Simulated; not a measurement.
# The substitutional impurity In_Mg in MgF2 (P4_2/mnm) at charge +1, part 2 of 2

Aim: the structure, spin and electronic states of In_Mg in MgF2 (P4_2/mnm) with charge +1. The model is a cell of 72 host atoms with 1 Mg taken out and 1 In put in.

Plane-wave PAW DFT, PBEsol; relaxation and single points of a defect supercell at fixed charge in a uniform background.

So far: The starting structure; Relaxing the atoms, PBEsol.

### Step 3. Single point

Level of this step: plane-wave PAW DFT, PBEsol; single point of a charged defect supercell on the structure relaxed with PBEsol; PAW set soft_1.

Defect states can disperse in a cell of this size, so the energy is taken again at a 2×2×2 shifted mesh, on the relaxed structure. This run also reports how far each state near the gap is spread.

The sampling is now a 2×2×2 shifted mesh.

The input, qp1.point/input.yaml:

```yaml
crystal:
  checkpoint: "../qp1.relax.run"
  host: checkpoint
total_charge: 1
basis:
  ecutwfc: 420
  xc_grid: 2
hamiltonian:
  xc: pbesol
  pseudopotentials: { kind: paw, paw: { folder: soft_1 }, xc_functional: pbe }
kpoints:
  mp_grid: { grid: [2, 2, 2], shift: [0.5, 0.5, 0.5] }
scf:
  occupations: { method: fermi_dirac, width: 0.01 }
  max_iter: 60
output:
  forces: true
  eigenvalues: true
  charged_corrections:
    epsilon: [2.03, 2.03, 2.06]
    static_epsilon: [5.73, 5.73, 4.84]
    defect_position: [0.5, 0.5, 0.666667]
  eigenstates: { localisation: true }
  populations: true
  band_densities: [{ bands: [v1, v1] }, { bands: [c1, c1] }]
  write_density: true
  write_potential: true
  volumetric_format: npy
checkpoint:
  read: "../qp1.relax.run"
  write: "../qp1.point.run"
  compress: false
  write_wavefunctions: false
  write_every: 100000
```

Started as:

```console
$ dft run input.yaml --threads 4 --pin off --max-ram 7536MiB --backend cpu --events-out ev --progress --plain --runs-dir out
```

Numbers of over 12 decimals in the logs are rounded to 6 here.

Log:

```text
[...]
crystal.checkpoint: the structure is that of <dir>, a `relax` run, at its step 4: its result, under pbesol at a charge of 1 e; 72 atoms read, 0 with a starting moment; crystal.structure_sha256 for this input is
[...]
Crystal: 72 atoms, lattice volume = 791.292 Å³
Basis set: ecut = 420 eV, 15483 PW (Γ), exchange–correlation on 128×128×128 points (8 copies of the dense FFT grid, shifted against one another)
Bands: 361, of which v1, the nominal top of the filled ones, is band 289 counted from 1 (288 counted from 0)
Symmetry: 1 space group operations
[...]
k-points: 4 of 8 (time reversal used)
[...]
SCF iter   3: F=-88046.161023 eV  HF=-88046.161023 eV  |F-HF|=9.42e-9  |Δ(HF+E_count)|=   5.10e-7  Δρ=2.19e-6  dr2=1.96e-8  ethr=1.73e-11  ⟨swp⟩=9.8  Hψ=9007  notcnv=0
SCF 1 converged in 3 iterations: F = -88046.161023 eV  dr2 = 1.96e-8
[...]
SCF converged after 3 iterations
Free energy (F): -88046.161023 eV
[...]
Internal energy: -88046.161023 eV  (E = F + TS)
E sigma→0 (E₀):  -88046.161023 eV
Fermi energy:    5.288449 eV
[...]
--- Forces (eV/Å), atoms counted from 1 ---
  atom   1  Mg     0.00733574     0.00836291    -0.00146146
  atom   2  Mg    -0.00028179     0.00075849    -0.00089531
  [... 12 atoms left out ...]
  atom  15  F     -0.00711986    -0.00303277     0.00337537
  [... 12 atoms left out ...]
  atom  28  F     -0.01032680     0.00482085     0.00139975
  [... 5 atoms left out ...]
  atom  34  F     -0.00765413     0.00970354     0.00136623
  atom  35  F     -0.01474982     0.00071750     0.00405384
  [... 12 atoms left out ...]
  atom  48  F      0.00481447    -0.00354000     0.00026350
  [... 5 atoms left out ...]
  atom  54  F      0.00611706    -0.00432727     0.00115025
  [... 1 atom left out ...]
  atom  56  Mg     0.00136295    -0.00650403    -0.00626222
  [... 5 atoms left out ...]
  atom  62  Mg     0.00412677    -0.00251783     0.00400405
  [... 5 atoms left out ...]
  atom  68  In     0.00085834     0.00186478    -0.00803857
  [... 2 atoms left out ...]
  atom  71  F     -0.00110177     0.00409041     0.00233661
  [... 1 atom left out ...]
  max |Σ_I F_I| component: 3.79e-6 eV/Å
[...]
F Makov-Payne    = n/a  (the rows are of the electrons' constant alone; dft place-levels tells what screens the charge)
[...]
--- Band table (eV) ---
[...]
[... further k-points left out ...]
--- Löwdin populations: 72 sites ---
  site symbol       q [e]
     0     Mg      8.3421
     1     Mg      8.3412
  [... 12 atoms left out ...]
    14      F      7.6150
  [... 12 atoms left out ...]
    27      F      7.6179
  [... 5 atoms left out ...]
    33      F      7.6178
    34      F      7.7670
  [... 12 atoms left out ...]
    47      F      7.6180
  [... 5 atoms left out ...]
    53      F      7.6179
  [... 1 atom left out ...]
    55     Mg      8.3288
  [... 5 atoms left out ...]
    61     Mg      8.3289
  [... 5 atoms left out ...]
    67     In     11.6222
  [... 2 atoms left out ...]
    70      F      7.6151
  [... 1 atom left out ...]
  spilling = 0.004182 (of n_electrons = 578.000000)
--- Band densities, each state counted as filled ---
  window                                       electrons  max residual (eV)  cut levels
  bands: [v1, v1]                               2.000000            9.5e-10           0
  bands: [c1, c1]                               2.000000             1.9e-4           0
```

Elapsed: 77 s, on 4 threads of Arm Neoverse V1, shared host; peak memory 4.9 GiB.

Under PBEsol at a 2×2×2 shifted mesh the largest force component on this structure is 0.02 eV/Å.

From eigenstates.tsv, first k-point; energies on the run's zero. The participation number counts the atoms that a state is spread over, of 72; bands count from 0.

```
spin  band  energy (eV)  occupation  participation  largest share on  share
both   283        2.093        2.00           25.5               F64   0.05
both   284        2.100        2.00           33.1               F69   0.05
both   285        2.160        2.00           35.2               F17   0.05
both   286        2.174        2.00           23.5               F60   0.07
both   287        2.206        2.00           20.0               F58   0.07
both   288        2.377        2.00           36.0                F4   0.05
both   289        8.199        0.00            6.7              In68   0.33
both   290       10.238        0.00           66.7              In68   0.03
both   291       11.031        0.00           48.6              In68   0.05
both   292       11.132        0.00           55.5               F65   0.04
both   293       11.665        0.00           49.0               F11   0.05
```

Under PBEsol at the first k-point of a 2×2×2 shifted mesh, the highest filled state is spread over 36 of 72 atoms, and the lowest empty one, 5.82 eV above it, is spread over 7 of 72 atoms.

Löwdin populations of the atoms near the centre, and their excess over far atoms of the same element, which can also hold differences between inequivalent host sites (the log counts sites from 0):

```
atom  distance from the centre (Å)  electrons  excess
In68                          0.01     11.622       -
 F15                          2.06      7.615  -0.159
 F71                          2.06      7.615  -0.159
 F28                          2.07      7.618  -0.156
 F34                          2.07      7.618  -0.156
 F48                          2.08      7.618  -0.156
 F54                          2.08      7.618  -0.156
Mg62                          3.13      8.329  -0.013
```

Smooth density of the highest filled band in the ab plane at fractional z = 0.667, through the centre, with atoms of Mg and F and In within 0.45 Å of it.

Ten steps, logarithmic in the rise over the least value, from '0' (-0.01 × 1e-2 Å⁻³) to '9' (6.53 × 1e-2 Å⁻³), each cell a mean:
```
00000000100000000000121000
00000012331000000001354100
00000024772100000002598320
00000025887410000002589851
00000002377410000000138741
00121000144210000000024421
01355100011000012200001100
01587320000000025420000000
01368741000000012441000000
00137631000000000221000000
00013210000000000000000000
00000000000000000000000000
00000000000000000000111000
00000000110000000001354100
00000002430000000002587310
00000002443100000002478730
00000000143100000000147631
01222000011000122100023310
02465100000000246410001100
03698421000000269752000000
02579841000000146873100000
00047631000000003652000000
00023310000000001221000000
00000000000000000000000000
```
Columns run along a (9.3 Å), rows up along b (9.3 Å). Atoms in or near the plane, at fractional coordinates: Mg at (0.00, 0.00), F at (0.34, 0.34), F at (0.15, 0.15), Mg at (0.00, 0.50), F at (0.35, 0.84), F at (0.16, 0.65), Mg at (0.50, 0.00), F at (0.84, 0.35), F at (0.65, 0.16), In at (0.50, 0.50), F at (0.85, 0.85), F at (0.66, 0.66).

Smooth density of the lowest empty band in the ab plane at fractional z = 0.667, through the centre, with atoms of Mg and F and In within 0.45 Å of it.

Ten even steps from '0' (-0.10 Å⁻³) to '9' (0.35 Å⁻³), each cell a mean:
```
22222222222222222222222222
22222222222222222222222222
22222222222222222222222222
22222222222222222222222222
22222222222222222222222222
22222222222222222222222222
22222222222222222222222222
22222222222222225432222222
22222222222333229822222222
22222222223444323322222222
22222222234432332222222222
22222222234310243222222222
22222222223421244222222222
22222222222344443222222222
22222222383234432222222222
22222222395223322222222222
22222222322222222222222222
22222222222222222222222222
22222222222222222222222222
22222222222222222222222222
22222222222222222222222222
22222222222222222222222222
22222222222222222222222222
22222222222222222222222222
```
Columns run along a (9.3 Å), rows up along b (9.3 Å). Atoms in or near the plane, at fractional coordinates: Mg at (0.00, 0.00), F at (0.34, 0.34), F at (0.15, 0.15), Mg at (0.00, 0.50), F at (0.35, 0.84), F at (0.16, 0.65), Mg at (0.50, 0.00), F at (0.84, 0.35), F at (0.65, 0.16), In at (0.50, 0.50), F at (0.85, 0.85), F at (0.66, 0.66).

Electrostatic potential energy in the ab plane at fractional z = 0.667, through the centre, with atoms of Mg and F and In within 0.45 Å of it. With pseudopotentials it is smooth inside the atoms' cores, unlike the true potential.

Values in eV, 13 rows by 16 columns, each cell a mean:
```
-33  -5   8  10  11   7   2 -25 -32  -5   8  11  11   6   2 -25
  4   7   9  10   2 -29 -19   5   5   7   9  10   1 -32 -21   5
 10  10   9   8   2 -22 -11  10  10  10   9   8   3 -19  -8  10
 11   8  -8   0   8   9  10  10  10   6 -12  -4   7   9  10  11
  7  -5 -38 -20   9   9   7   4   3  -7 -38 -21   9  10   9   8
-23  -2  -3   6  10   8  -3 -22 -26 -10  -2   7  10   9   4 -16
-44 -12   7  10  10   7 -10 -31 -32 -21   4   9  11   9   0 -38
-11   3   9  10   6 -10  -7 -14 -18  -4   7  10   6 -13  -5  -6
  9  10  10   9  -6 -38 -21   6   6   8   9   9  -5 -36 -18   9
 11  10   8   7   6  -2   5  10  10  10   6   7   7   2   8  11
 10  -4 -32 -12   8   9  10  10  10  -6 -34 -13   8   9  10  10
 -1  -4 -24  -5  10  10   7   1  -1  -3 -20  -2  10  10   7   1
-41  -9   7  10  11   9   1 -34 -41 -10   7  11  11   9   1 -34
```
Columns run along a (9.3 Å; values clipped at the 3rd and 97th percentile), rows up along b (9.3 Å). Atoms in or near the plane, at fractional coordinates: Mg at (0.00, 0.00), F at (0.34, 0.34), F at (0.15, 0.15), Mg at (0.00, 0.50), F at (0.35, 0.84), F at (0.16, 0.65), Mg at (0.50, 0.00), F at (0.84, 0.35), F at (0.65, 0.16), In at (0.50, 0.50), F at (0.85, 0.85), F at (0.66, 0.66).

From the caveats of place-levels on the PBEsol run of this state at a 2×2×2 shifted mesh, each cut to its opening words:

- charge +1: its alignment with the host at atomic sites is doubtful: the mean over the far sites moves by +0.0699 eV from their farther parts to their nearer, more than [...]
- charge +1: its displacements don't fall off away from the defect: farther atoms stand 0.02 Å off the host's places

### Step 4. What came out

* charge: +1
* total moment: none, the run has no spin polarisation
* energy gained in the first finished relaxation of this state as set up: 1.44 eV, from the randomly displaced start
* largest displacement from the ideal sites: 0.09 Å
* neighbours of In68: F 2.06, F 2.06, F 2.07, F 2.07, F 2.08, F 2.08 Å
* correction by place-levels, image charge and alignment (PBEsol): 0.60 eV
* move of In68 off its site: 0.00 Å
* highest filled state at the first k-point: spread over 36 of 72 atoms
* lowest empty state at the first k-point: 5.82 eV above it, spread over 7 of 72 atoms

At charge +1 the cell relaxes by 1.44 eV from its start (a figure that depends in part on that start) in its first finished relaxation; after the last one (PBEsol) atoms stand up to 0.09 Å from the ideal sites; at the first k-point the highest filled state is spread over 36 of 72 atoms and the lowest empty one lies 5.82 eV above it. place-levels (PBEsol) holds charge +1 at 0 μB, and puts (+1/0) at 4.89 eV above the valence top, with a gap of 6.89 eV. The energy fell by 1.438 eV from the randomly displaced start; against the sites as typed, Mg67 ends farthest off, by 0.09 Å, once the mean shift is taken out. Against a neutral run at the same places, place-levels reads the difference in charge as narrow (1.56 Å where it is widest against the cell, wide from 1.59 Å); the carrier so read can be that of either run. What this leaves open: PBEsol makes the gap too small and tends to spread out bound carriers; spin–orbit coupling, which can matter with heavy atoms, is left out.

[Logs are printed without paths, hosts, clocks, repeated set-up lines and the standing remarks that a program may print on its own settings, such as how far it seeks lower states.]

[Hosts, paths, dates, database ids (printed as entryN), source tags and the programs' standing remarks are cut or masked in the printed files.]

[A defect's name tells the site on which it was built; relaxed atoms can leave that site.]

[For some hosts the program warned that the k-mesh of the response run may be too coarse for force constants and the static dielectric constant; such warnings are not shown here.]
